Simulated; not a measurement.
**ZnS (F-43m): K_Zn, q = 0**

How does the lattice of ZnS (F-43m) respond to K_Zn at charge 0, and which states lie at the filling edge? The model is a cell of 54 host atoms with 1 Zn taken out and 1 K put in.

Calculated with an electronic-structure code; plane-wave PAW DFT, r2SCAN; relaxation and single points of a defect supercell.

### Step 1. Set-up

The cell holds 54 atoms: 26 Zn, 27 S and 1 K. Its edges and angles: a = 11.435 Å, b = 11.435 Å, c = 11.435 Å, α = 60.0°, β = 60.0°, γ = 60.0°. It derives from ZnS (space group F-43m). Nearest the centre at fractional (0.667, 0.333, 0.667): K47 at 0.00 Å, S22 at 2.33 Å, S40 at 2.33 Å, S24 at 2.33 Å, S28 at 2.33 Å, Zn11 at 3.81 Å, Zn51 at 3.81 Å, Zn43 at 3.81 Å.

Screening for the image-charge correction: ε∞ = 6.09, ε0 = 9.21, computed on the host (DFPT, PBEsol, on the r2SCAN cell), and a cell off the functional's own equilibrium shifts the ionic part.

The cell's shortest repeat is 11.4 Å.

The total moment is held at 1 μB.

### Step 2. Relaxing the atoms, r2SCAN

Random displacements of about 0.05 Å break the site symmetry at the start, so that the relaxation can reach a distorted minimum if there is one. Forces are taken at one point at (¼, ¼, ¼). The electron count is odd, so at least one spin is unpaired; this run locks the moment at 1 μB.

A first try with fixed occupations did not converge (111 cycles in all, 8.3 min). This run has a Fermi–Dirac width of 0.01 eV.

q0_M1.relax_smeared/input.yaml reads:

```yaml
crystal:
  lattice:
    - [0.0, 8.08548368, 8.08548368]
    - [8.08548368, 0.0, 8.08548368]
    - [8.08548368, 8.08548368, 0.0]
  atoms:
    - { symbol: Zn, position: [0.0, 0.0, 0.0] }
    - { symbol: S, position: [0.25, 0.25, 0.25] }
    - { symbol: Zn, position: [0.0, 0.0, 0.33333333] }
    - { symbol: S, position: [0.25, 0.25, 0.58333333] }
    - { symbol: Zn, position: [0.0, 0.0, 0.66666667] }
    - { symbol: S, position: [0.25, 0.25, 0.91666667] }
    - { symbol: Zn, position: [0.0, 0.33333333, 0.0] }
    - { symbol: S, position: [0.25, 0.58333333, 0.25] }
    - { symbol: Zn, position: [0.0, 0.33333333, 0.33333333] }
    - { symbol: S, position: [0.25, 0.58333333, 0.58333333] }
    - { symbol: Zn, position: [0.0, 0.33333333, 0.66666667] }
    - { symbol: S, position: [0.25, 0.58333333, 0.91666667] }
    - { symbol: Zn, position: [0.0, 0.66666667, 0.0] }
    - { symbol: S, position: [0.25, 0.91666667, 0.25] }
    - { symbol: Zn, position: [0.0, 0.66666667, 0.33333333] }
    - { symbol: S, position: [0.25, 0.91666667, 0.58333333] }
    - { symbol: Zn, position: [0.0, 0.66666667, 0.66666667] }
    - { symbol: S, position: [0.25, 0.91666667, 0.91666667] }
    - { symbol: Zn, position: [0.33333333, 0.0, 0.0] }
    - { symbol: S, position: [0.58333333, 0.25, 0.25] }
    - { symbol: Zn, position: [0.33333333, 0.0, 0.33333333] }
    - { symbol: S, position: [0.58333333, 0.25, 0.58333333] }
    - { symbol: Zn, position: [0.33333333, 0.0, 0.66666667] }
    - { symbol: S, position: [0.58333333, 0.25, 0.91666667] }
    - { symbol: Zn, position: [0.33333333, 0.33333333, 0.0] }
    - { symbol: S, position: [0.58333333, 0.58333333, 0.25] }
    - { symbol: Zn, position: [0.33333333, 0.33333333, 0.33333333] }
    - { symbol: S, position: [0.58333333, 0.58333333, 0.58333333] }
    - { symbol: Zn, position: [0.33333333, 0.33333333, 0.66666667] }
    - { symbol: S, position: [0.58333333, 0.58333333, 0.91666667] }
    - { symbol: Zn, position: [0.33333333, 0.66666667, 0.0] }
    - { symbol: S, position: [0.58333333, 0.91666667, 0.25] }
    - { symbol: Zn, position: [0.33333333, 0.66666667, 0.33333333] }
    - { symbol: S, position: [0.58333333, 0.91666667, 0.58333333] }
    - { symbol: Zn, position: [0.33333333, 0.66666667, 0.66666667] }
    - { symbol: S, position: [0.58333333, 0.91666667, 0.91666667] }
    - { symbol: Zn, position: [0.66666667, 0.0, 0.0] }
    - { symbol: S, position: [0.91666667, 0.25, 0.25] }
    - { symbol: Zn, position: [0.66666667, 0.0, 0.33333333] }
    - { symbol: S, position: [0.91666667, 0.25, 0.58333333] }
    - { symbol: Zn, position: [0.66666667, 0.0, 0.66666667] }
    - { symbol: S, position: [0.91666667, 0.25, 0.91666667] }
    - { symbol: Zn, position: [0.66666667, 0.33333333, 0.0] }
    - { symbol: S, position: [0.91666667, 0.58333333, 0.25] }
    - { symbol: Zn, position: [0.66666667, 0.33333333, 0.33333333] }
    - { symbol: S, position: [0.91666667, 0.58333333, 0.58333333] }
    - { symbol: K, position: [0.66666667, 0.33333333, 0.66666667] }
    - { symbol: S, position: [0.91666667, 0.58333333, 0.91666667] }
    - { symbol: Zn, position: [0.66666667, 0.66666667, 0.0] }
    - { symbol: S, position: [0.91666667, 0.91666667, 0.25] }
    - { symbol: Zn, position: [0.66666667, 0.66666667, 0.33333333] }
    - { symbol: S, position: [0.91666667, 0.91666667, 0.58333333] }
    - { symbol: Zn, position: [0.66666667, 0.66666667, 0.66666667] }
    - { symbol: S, position: [0.91666667, 0.91666667, 0.91666667] }
  host:
    repeats: [3, 3, 3]
    atoms:
      - { symbol: Zn, position: [0.0, 0.0, 0.0] }
      - { symbol: S, position: [0.75, 0.75, 0.75] }
basis:
  ecutwfc: 500
  xc_grid: 2
hamiltonian:
  xc: r2scan
  pseudopotentials: { kind: paw, paw: { folder: soft_1 } }
kpoints:
  mp_grid: { grid: [1, 1, 1], shift: [0.25, 0.25, 0.25] }
magnetization:
  spin_polarized: true
  initial_magnetization: 1
  spin_locking: { lock_magnetization: hard }
scf:
  occupations: { method: fermi_dirac, width: 0.01 }
  max_iter: 80
output:
  forces: true
  charged_corrections:
    epsilon: 6.09
    static_epsilon: 9.21
    defect_position: [0.666667, 0.333333, 0.666667]
relax:
  f_tol: 0.02
  max_steps: 80
  random_displacement: { amplitude: 0.05, seed: 3008 }
checkpoint:
  write: "../q0_M1.relax_smeared.run"
  compress: false
  write_wavefunctions: true
  write_every: 100000
```

On the command line:

```sh
dft run input.yaml --threads 4 --pin off --max-ram 15073MiB --backend cpu --events-out ev --progress --plain --runs-dir out
```

Numbers of over 12 decimals in the logs are rounded to 6 here.

Log:

```text
[... repeated set-up lines and file paths are left out, and long positions are rounded to six places ...]
Warning: This run holds its total moment fixed (magnetization.spin_locking.lock_magnetization: hard) and mixes its density by anderson or broyden (scf.mixing.algorithm, typed or taken by auto). [...]
Engine: dft, aarch64-unknown-linux-gnu
Pseudopotentials: kind: paw
Pseudopotential: Zn, paw, valence charge 12, recommended cutoff 500 eV (meta_gga), soft_1/Zn.paw
Pseudopotential: S, paw, valence charge 6, recommended cutoff 500 eV (meta_gga), soft_1/S.paw
Pseudopotential: K, paw, valence charge 9, recommended cutoff 500 eV (meta_gga), soft_1/K.paw
Functional definition: r2SCAN
  parameter k0 = 0.174
  parameter k1 = 0.065
  parameter a1 = 4.9479
  exchange = r2scan_x(k0 = k0, k1 = k1, a1 = a1)
  correlation = r2scan_c
Crystal: 54 atoms, lattice volume = 1057.178 Å³
Basis set: ecut = 500 eV, 26813 PW (Γ), exchange–correlation on 180×180×180 points (8 copies of the dense FFT grid, shifted against one another)
Bands: 296, of which v1, the nominal top of the filled ones, is band 242 counted from 1 (241 counted from 0)
Symmetry: 1 space group operations
k-points: 1
Non-local potential: Zn, projectors of the file, l = 0: 2, l = 1: 2, l = 2: 3, l = 3: 1
Non-local potential: S, projectors of the file, l = 0: 2, l = 1: 2, l = 2: 1
Non-local potential: K, projectors of the file, l = 0: 3, l = 1: 2, l = 2: 2
PAW form: soft (Blöchl's): semilocal exchange-correlation on the pseudo side does not see the compensation charge
PAW frozen core: Zn, regenerated for the run's functional (the file was generated under x = pbe(κ = 0.804, μ = 0.219515), c = pbe(β = 0.066725))
PAW frozen core: S, regenerated for the run's functional (the file was generated under x = pbe(κ = 0.804, μ = 0.219515), c = pbe(β = 0.066725))
PAW frozen core: K, regenerated for the run's functional (the file was generated under x = pbe(κ = 0.804, μ = 0.219515), c = pbe(β = 0.066725))
PAW one-centre angular grid: Zn, 590 points (default); XC on 160 Gauss nodes
PAW one-centre angular grid: S, 302 points (default); XC on 160 Gauss nodes
PAW one-centre angular grid: K, 302 points (default); XC on 160 Gauss nodes
Initial density: superposition of atomic densities (chi_scale 0.1, normalization cell, long waves kept (reshape's long-wave potential 0.07 eV rms))
Starting moments: Σ|m| = 1 μB on 54 of 54 sites
Initial wavefunctions: pseudopotential atomic-orbital guess
Functional: x = r2scan, c = r2scan; τ floored in thin density (d = 2e-4 eV/Å³)
SCF iter   1: F=—  HF=-112515.456355 eV  |F-HF|=—  |Δ(HF+E_count)|=         —  Δρ=2.75e-2 (↑2.63e-2 ↓2.75e-2)  dr2=2.93e1  dr2_τ=1.74e-1  dr2_m=1.34e-2  M=1.000 μB ∫|m|=1.019 μB  β_m=1.20  ethr=3.10e-3  ⟨swp⟩=8.0  Hψ=3044  notcnv=0  defer=42
preconditioner: auto → Kerker (q_TF=auto, 2.394 Å⁻¹)  [metal: Δε(μ)=0.006 eV  Ē_g=11.691 eV  σ=0.010 eV  W_gap=0.14  n_scr=258 (ndim 8)  ℏωp=25.0 eV  f_vac=0.000  D(μ)=49.07/eV (n_scr^D=410)]
spin=Collinear: Kerker preconditioning applied to the charge; magnetization (m = ρ↑ − ρ↓) channel mixes plain (no charge-response kernel on spin).
SCF iter   2: F=—  HF=-112513.129133 eV  |F-HF|=—  |Δ(HF+E_count)|=    2.33e0  Δρ=1.70e-2 (↑1.70e-2 ↓1.67e-2)  dr2=1.71e1  dr2_τ=1.48e-2  dr2_m=7.44e-4  M=1.000 μB ∫|m|=1.119 μB  β_m=1.20  ethr=3.10e-3  ⟨swp⟩=3.0  Hψ=1046  notcnv=0  defer=98  κ⁻¹=1.0e0(r=1)
SCF iter   3: F=—  HF=-112511.303042 eV  |F-HF|=—  |Δ(HF+E_count)|=    1.83e0  Δρ=5.89e-3 (↑5.89e-3 ↓5.73e-3)  dr2=5.40e0  dr2_τ=4.51e-3  dr2_m=2.63e-3  M=1.000 μB ∫|m|=1.170 μB  β_m=1.20  ethr=3.10e-3  ⟨swp⟩=5.0  Hψ=997  notcnv=0  defer=98  κ⁻¹=4.0e-2(r=2)
SCF iter   4: F=—  HF=-112510.604215 eV  |F-HF|=—  |Δ(HF+E_count)|=   6.99e-1  Δρ=5.18e-3 (↑4.02e-3 ↓5.18e-3)  dr2=1.30e0  dr2_τ=8.21e-3  dr2_m=1.31e-2  M=1.000 μB ∫|m|=1.142 μB  β_m=1.20  ethr=1.12e-3  ⟨swp⟩=3.0  Hψ=1188  notcnv=0  defer=94  κ⁻¹=1.3e-2(r=3)
SCF iter   5: F=—  HF=-112510.583634 eV  |F-HF|=—  |Δ(HF+E_count)|=   2.06e-2  Δρ=4.17e-3 (↑2.98e-3 ↓4.17e-3)  dr2=7.98e-1  dr2_τ=3.85e-3  dr2_m=1.29e-2  M=1.000 μB ∫|m|=1.181 μB  β_m=1.20  ethr=2.68e-4  ⟨swp⟩=2.0  Hψ=965  notcnv=0  defer=94  κ⁻¹=1.1e-2(r=4)
SCF iter   6: F=—  HF=-112510.544712 eV  |F-HF|=—  |Δ(HF+E_count)|=   3.89e-2  Δρ=2.85e-3 (↑2.33e-3 ↓2.85e-3)  dr2=6.43e-1  dr2_τ=1.30e-3  dr2_m=2.04e-3  M=1.000 μB ∫|m|=1.182 μB  β_m=1.20  ethr=1.65e-4  ⟨swp⟩=3.5  Hψ=995  notcnv=0  defer=94  κ⁻¹=3.0e-3(r=5)
SCF iter   7: F=—  HF=-112510.464907 eV  |F-HF|=—  |Δ(HF+E_count)|=   7.98e-2  Δρ=1.58e-3 (↑1.58e-3 ↓1.27e-3)  dr2=2.99e-1  dr2_τ=6.19e-4  dr2_m=1.79e-3  M=1.000 μB ∫|m|=1.171 μB  β_m=1.20  ethr=1.33e-4  ⟨swp⟩=4.0  Hψ=1095  notcnv=0  defer=94  κ⁻¹=1.3e-3(r=6)
SCF iter   8: F=—  HF=-112510.439440 eV  |F-HF|=—  |Δ(HF+E_count)|=   2.55e-2  Δρ=2.87e-3 (↑9.45e-4 ↓2.87e-3)  dr2=2.88e-1  dr2_τ=2.34e-3  dr2_m=1.96e-2  M=1.000 μB ∫|m|=1.161 μB  β_m=1.20  ethr=6.19e-5  ⟨swp⟩=5.0  Hψ=1108  notcnv=0  defer=92  κ⁻¹=9.2e-4(r=7)
SCF iter   9: F=—  HF=-112510.448613 eV  |F-HF|=—  |Δ(HF+E_count)|=   9.17e-3  Δρ=3.49e-3 (↑8.97e-4 ↓3.49e-3)  dr2=3.81e-1  dr2_τ=2.87e-3  dr2_m=2.48e-2  M=1.000 μB ∫|m|=1.167 μB  β_m=1.20  ethr=5.97e-5  ⟨swp⟩=2.0  Hψ=748  notcnv=0  defer=92  κ⁻¹=4.5e-4(r=8)
SCF iter  10: F=—  HF=-112510.449173 eV  |F-HF|=—  |Δ(HF+E_count)|=   5.60e-4  Δρ=3.47e-3 (↑8.88e-4 ↓3.47e-3)  dr2=3.79e-1  dr2_τ=2.85e-3  dr2_m=2.44e-2  M=1.000 μB ∫|m|=1.166 μB  β_m=1.20  ethr=5.97e-5  ⟨swp⟩=1.0  Hψ=500  notcnv=0  defer=92  κ⁻¹=6.4e-6(r=8)
SCF iter  11: F=—  HF=-112510.447557 eV  |F-HF|=—  |Δ(HF+E_count)|=   1.62e-3  Δρ=3.13e-3 (↑8.85e-4 ↓3.13e-3)  dr2=3.29e-1  dr2_τ=2.47e-3  dr2_m=1.94e-2  M=1.000 μB ∫|m|=1.162 μB  β_m=1.20  ethr=5.97e-5  ⟨swp⟩=1.0  Hψ=500  notcnv=0  defer=92  κ⁻¹=8.1e-6(r=8)
SCF iter  12: F=—  HF=-112510.435001 eV  |F-HF|=—  |Δ(HF+E_count)|=   1.26e-2  Δρ=1.58e-3 (↑8.93e-4 ↓1.58e-3)  dr2=1.06e-1  dr2_τ=7.45e-4  dr2_m=4.80e-3  M=1.000 μB ∫|m|=1.142 μB  β_m=1.20  ethr=5.97e-5  ⟨swp⟩=5.0  Hψ=1017  notcnv=0  defer=92  κ⁻¹=2.5e-5(r=8)
SCF iter  13: F=—  HF=-112510.436416 eV  |F-HF|=—  |Δ(HF+E_count)|=   1.42e-3  Δρ=1.89e-3 (↑7.80e-4 ↓1.89e-3)  dr2=1.13e-1  dr2_τ=8.95e-4  dr2_m=6.96e-3  M=1.000 μB ∫|m|=1.147 μB  β_m=1.20  ethr=2.19e-5  ⟨swp⟩=5.5  Hψ=1116  notcnv=0  defer=90  κ⁻¹=3.0e-5(r=8)
SCF iter  14: F=—  HF=-112510.434926 eV  |F-HF|=—  |Δ(HF+E_count)|=   1.49e-3  Δρ=9.27e-4 (↑5.08e-4 ↓9.27e-4)  dr2=3.40e-2  dr2_τ=1.83e-4  dr2_m=1.38e-3  M=1.000 μB ∫|m|=1.143 μB  β_m=1.20  ethr=2.19e-5  ⟨swp⟩=5.0  Hψ=782  notcnv=0  defer=90  κ⁻¹=3.9e-5(r=8)
[...]
relax step   4: F+E_penalty+E_count = -112514.97597123 eV  Δ(F+E_penalty+E_count) = -2.344e-1 eV  max|allowed force component| = 1.343e-1 eV/Å  Δτ_max = 0.2000 Å  (15 SCF iters, dr2 threshold 2.01e-5 eV, accepted)
relax step   5: F+E_penalty+E_count = -112515.04098852 eV  Δ(F+E_penalty+E_count) = -6.502e-2 eV  max|allowed force component| = 1.182e-1 eV/Å  Δτ_max = 0.2000 Å  (16 SCF iters, dr2 threshold 1.17e-6 eV, accepted)
relax step   6: F+E_penalty+E_count = -112515.10641938 eV  Δ(F+E_penalty+E_count) = -6.543e-2 eV  max|allowed force component| = 1.642e-1 eV/Å  Δτ_max = 0.1952 Å  (14 SCF iters, dr2 threshold 9.04e-7 eV, accepted)
relax step   7: F+E_penalty+E_count = -112515.15981587 eV  Δ(F+E_penalty+E_count) = -5.340e-2 eV  max|allowed force component| = 8.776e-2 eV/Å  Δτ_max = 0.1965 Å  (11 SCF iters, dr2 threshold 2.09e-5 eV, accepted)
relax step   8: F+E_penalty+E_count = -112515.16815268 eV  Δ(F+E_penalty+E_count) = -8.337e-3 eV  max|allowed force component| = 1.101e-1 eV/Å  Δτ_max = 0.1537 Å  (11 SCF iters, dr2 threshold 2.20e-6 eV, accepted)
relax step   9: F+E_penalty+E_count = -112515.18237209 eV  Δ(F+E_penalty+E_count) = -1.422e-2 eV  max|allowed force component| = 5.902e-2 eV/Å  Δτ_max = 0.1257 Å  (11 SCF iters, dr2 threshold 3.47e-6 eV, accepted)
relax step  10: F+E_penalty+E_count = -112515.18333212 eV  Δ(F+E_penalty+E_count) = -9.600e-4 eV  max|allowed force component| = 4.301e-2 eV/Å  Δτ_max = 0.0238 Å  (10 SCF iters, dr2 threshold 1.00e-6 eV, accepted)
relax step  11: F+E_penalty+E_count = -112515.18456970 eV  Δ(F+E_penalty+E_count) = -1.238e-3 eV  max|allowed force component| = 7.718e-3 eV/Å  Δτ_max = 0.0120 Å  (9 SCF iters, dr2 threshold 5.31e-7 eV, accepted)
iter 1 solved again at ethr=3.07e-11 eV; its pass at ethr=3.10e-3 eV (dr2=1.48e-7 eV) is discarded
SCF iter   1: F=—  HF=-112515.184570 eV  |F-HF|=—  |Δ(HF+E_count)|=         —  Δρ=2.12e-6 (↑1.98e-6 ↓2.12e-6)  dr2=1.48e-7  dr2_τ=1.08e-9  dr2_m=1.80e-9  M=1.000 μB ∫|m|=1.176 μB  β_m=1.20  ethr=3.07e-11  ⟨swp⟩=1.0  Hψ=1648  notcnv=0  defer=100
SCF iter   2: F=-112515.184570 eV  HF=-112515.184570 eV  |F-HF|=1.75e-9  |Δ(HF+E_count)|=   1.82e-8  Δρ=1.52e-6 (↑1.45e-6 ↓1.52e-6)  dr2=8.96e-8  dr2_τ=5.01e-10  dr2_m=1.16e-10  M=1.000 μB ∫|m|=1.176 μB  ethr=2.07e-11  ⟨swp⟩=2.0  Hψ=2008  notcnv=0
SCF 12 converged in 2 iterations: F = -112515.184570 eV  dr2 = 8.96e-8
relax step  12: F+E_penalty+E_count = -112515.18456972 eV  Δ(F+E_penalty+E_count) = -1.982e-8 eV  max|allowed force component| = 7.726e-3 eV/Å  Δτ_max = 0.0000 Å  (2 SCF iters, accepted)
NSCF: frozen V_eff on 1 k-points
the band table was solved once a step of the walk had ended and its energy, with any forces and stress, was formed, with the checks that follow a solve (2447 applications of the Hamiltonian). They found nothing against the state; [...]
iter 1 solved again at ethr=1.85e-11 eV; its pass at ethr=3.10e-3 eV (dr2=8.95e-8 eV) is discarded
SCF iter   1: F=—  HF=-112515.184570 eV  |F-HF|=—  |Δ(HF+E_count)|=         —  Δρ=1.52e-6 (↑1.45e-6 ↓1.52e-6)  dr2=8.95e-8  dr2_τ=5.01e-10  dr2_m=1.19e-10  M=1.000 μB ∫|m|=1.176 μB  β_m=1.20  ethr=1.85e-11  ⟨swp⟩=1.0  Hψ=1648  notcnv=0
SCF iter   2: F=-112515.184570 eV  HF=-112515.184570 eV  |F-HF|=6.69e-9  |Δ(HF+E_count)|=   9.49e-9  Δρ=1.10e-6 (↑1.10e-6 ↓1.07e-6)  dr2=4.77e-8  dr2_τ=2.76e-10  dr2_m=2.29e-11  M=1.000 μB ∫|m|=1.176 μB  ethr=1.85e-11  ⟨swp⟩=3.0  Hψ=1537  notcnv=0
SCF 13 converged in 2 iterations: F = -112515.184570 eV  dr2 = 4.77e-8
NSCF: frozen V_eff on 1 k-points
the band table was solved once a step of the walk had ended and its energy, with any forces and stress, was formed, with the checks that follow a solve (1814 applications of the Hamiltonian). They found nothing against the state; [...]
SCF converged after 2 iterations
Stability not checked: this state was not tested for a lower state beside it, because the mixer in use, unlike msr1, does not test its closes by its own steps (another_mixer; see scf.mixing.algorithm and scf.lower_state_search)
Magnetization: 1.0000 μB (242.0000 up, 241.0000 down)
Absolute magnetization: 1.1793 μB (∫|ρ↑−ρ↓|, with the PAW one-centre terms)
Spin contamination: 0.0045 ħ² per cell (⟨S²⟩ above its minimum at these occupations)
Per-site moments (μB) at R_I (Å): [(5.730429351192187e-5, 0.962565), (0.00792658, 0.946458), (3.189722574591983e-5, 0.961986), [... 51 left out ...]
Free energy (F): -112515.184570 eV
Harris-Foulkes:  -112515.184570 eV  (|F-HF|=6.69e-9)
Internal energy: -112515.184570 eV  (E = F + TS)
E sigma→0 (E₀):  -112515.184570 eV
Fermi energy:    6.030008 (↑ 7.256856, ↓ 6.010708) eV
--- Per-component energies (eV) ---
  E_band       = -102.431955
  E_kinetic    = 6928.385114
  E_local      = -59922.055523  (includes V_loc(G=0)·N_el)
  E_nonlocal   = 22427.489175
  E_hartree    = 22925.354871
  E_xc         = -4226.829447
  E_vxc        = -3936.191446  (∫ρ·V_xc dr)
  E_paw        = -67273.054736  (= ΣΔE_a)
  E_vpaw       = -11643.430343  (= ΣTr[D̂ρ^β])
  E_aug_tail   = 0.001867  (compensation charges beyond the density's cutoff)
  E_vtau       = 192.660202  (kinetic-family band-sum trace: ∫τ·v_τ [+ j·A + Jᵃ·Aᵃ] dr)
  E_ewald      = -33366.567965
  E_core_change = -7.907925  (= ΣΔE_core)
  E_smearing   = -0.000000  (= −TS)
  E_closure    = 0.000000  (closes the sum)
  Σ components = -112515.184570   (vs F -112515.184570, Δ=0.00e0)
--- Forces (eV/Å), atoms counted from 1 ---
  atom   1  Zn     0.00031317    -0.00044052     0.00014040
  atom   2  S      0.00092107    -0.00077547    -0.00137240
  [... 8 atoms left out ...]
  atom  11  Zn     0.00439984    -0.00009023    -0.00105219
  [... 10 atoms left out ...]
  atom  22  S      0.00157943     0.00268641    -0.00113511
  [... 1 atom left out ...]
  atom  24  S     -0.00291733    -0.00355660     0.00304188
  atom  25  Zn    -0.00083098     0.00012311     0.00207776
  [... 2 atoms left out ...]
  atom  28  S      0.00379078    -0.00181027    -0.00516772
  [... 6 atoms left out ...]
  atom  35  Zn     0.00146224     0.00040306    -0.00022464
  [... 4 atoms left out ...]
  atom  40  S     -0.00319150     0.00294671    -0.00230916
  [... 2 atoms left out ...]
  atom  43  Zn    -0.00170929    -0.00236790     0.00129296
  [... 3 atoms left out ...]
  atom  47  K      0.00045084     0.00080897    -0.00771142
  [... 5 atoms left out ...]
  atom  53  Zn    -0.00066645     0.00232915    -0.00184826
  [... 1 atom left out ...]
  max |Σ_I F_I| component: 1.08e-3 eV/Å
--- Band table (eV) ---
  k-point 0 ↑: bands = ["-24.0088", "-8.1140", "-7.8843", "-7.7589", [... 288 left out ...] "12.9222", "12.9561", "13.0069", "13.0415"]
  k-point 0 ↓: bands = ["-23.9770", "-8.0439", "-7.6929", "-7.6761", [... 288 left out ...] "12.9428", "12.9608", "13.0290", "13.0478"]
--- Relaxed structure (12 steps of the walk, 12 accepted, 0 SCFs on fresh bases) ---
  F+E_penalty+E_count = -112515.18456972 eV   max|allowed force component| = 7.726e-3 eV/Å
  atoms:
    - { symbol: Zn, position: [-9.117909940207754e-5, -0.005190, 0.000959] }
    - { symbol: S, position: [0.261050, 0.250438, 0.240057] }
    [... 8 atoms left out ...]
    - { symbol: Zn, position: [0.017132, 0.320490, 0.669888] }
    [... 10 atoms left out ...]
    - { symbol: S, position: [0.587201, 0.252798, 0.582358] }
    [... 1 atom left out ...]
    - { symbol: S, position: [0.584812, 0.250384, 0.915343] }
    - { symbol: Zn, position: [0.342191, 0.329018, -0.007178] }
    [... 2 atoms left out ...]
    - { symbol: S, position: [0.538497, 0.662964, 0.565953] }
    [... 6 atoms left out ...]
    - { symbol: Zn, position: [0.309583, 0.663830, 0.679012] }
    [... 4 atoms left out ...]
    - { symbol: S, position: [0.997214, 0.204101, 0.566046] }
    [... 2 atoms left out ...]
    - { symbol: Zn, position: [0.663998, 0.329582, -3.1922216950863724e-5] }
    [... 3 atoms left out ...]
    - { symbol: K, position: [0.720372, 0.386089, 0.617741] }
    [... 5 atoms left out ...]
    - { symbol: Zn, position: [0.654900, 0.682758, 0.669920] }
    [... 1 atom left out ...]
```

It took 17 min on 4 threads of Arm Neoverse V1, shared host; peak memory 4.9 GiB.

Relaxation path:

| step | energy less that of the first step (eV) | largest force component (eV/Å) |
| --- | --- | --- |
| 1 | 0.0000 | 3.7031 |
| 2 | -2.9728 | 1.9692 |
| 3 | -4.3061 | 0.5282 |
| 4 | -4.5405 | 0.1343 |
| 5 | -4.6055 | 0.1182 |
| 6 | -4.6709 | 0.1642 |
| 7 | -4.7243 | 0.0878 |
| 8 | -4.7326 | 0.1101 |
| 9 | -4.7469 | 0.0590 |
| 10 | -4.7478 | 0.0430 |
| 11 | -4.7491 | 0.0077 |
| 12 | -4.7491 | 0.0077 |

The atoms that moved most (Å, from the sites as typed, ahead of the random displacement, the mean shift of all atoms taken out):

| atom | dx | dy | dz | length |
| --- | --- | --- | --- | --- |
| K47 | 0.039 | 0.038 | 0.859 | 0.861 |
| S28 | 0.512 | -0.503 | 0.280 | 0.770 |
| S40 | -0.502 | 0.511 | 0.279 | 0.769 |
| Zn5 | -0.092 | 0.086 | -0.216 | 0.250 |
| Zn35 | 0.085 | -0.092 | -0.216 | 0.250 |
| S44 | 0.038 | 0.038 | -0.184 | 0.192 |
| Zn53 | 0.165 | -0.069 | 0.034 | 0.182 |
| Zn11 | -0.069 | 0.164 | 0.033 | 0.181 |

The largest force component ends at 0.0077 eV/Å, within the tolerance of 0.02 eV/Å. The energy fell by 4.75 eV, counted from the randomly displaced start.

Neighbours of K47 at the end:

| atom | distance (Å) |
| --- | --- |
| S28 | 2.733 |
| S40 | 2.734 |
| S24 | 2.871 |
| S22 | 2.891 |
| Zn53 | 3.386 |
| Zn11 | 3.386 |
| Zn51 | 3.437 |
| Zn9 | 3.438 |

[end of part 1 of 2]

[Logs are printed without paths, hosts, clocks, repeated set-up lines and the standing remarks that a program may print on its own settings, such as how far it seeks lower states.]

[Hosts, paths, dates, database ids (printed as entryN), source tags and the programs' standing remarks are cut or masked in the printed files.]

[A defect's name tells the site on which it was built; relaxed atoms can leave that site.]

[For some hosts the program warned that the k-mesh of the response run may be too coarse for force constants and the static dielectric constant; such warnings are not shown here.]
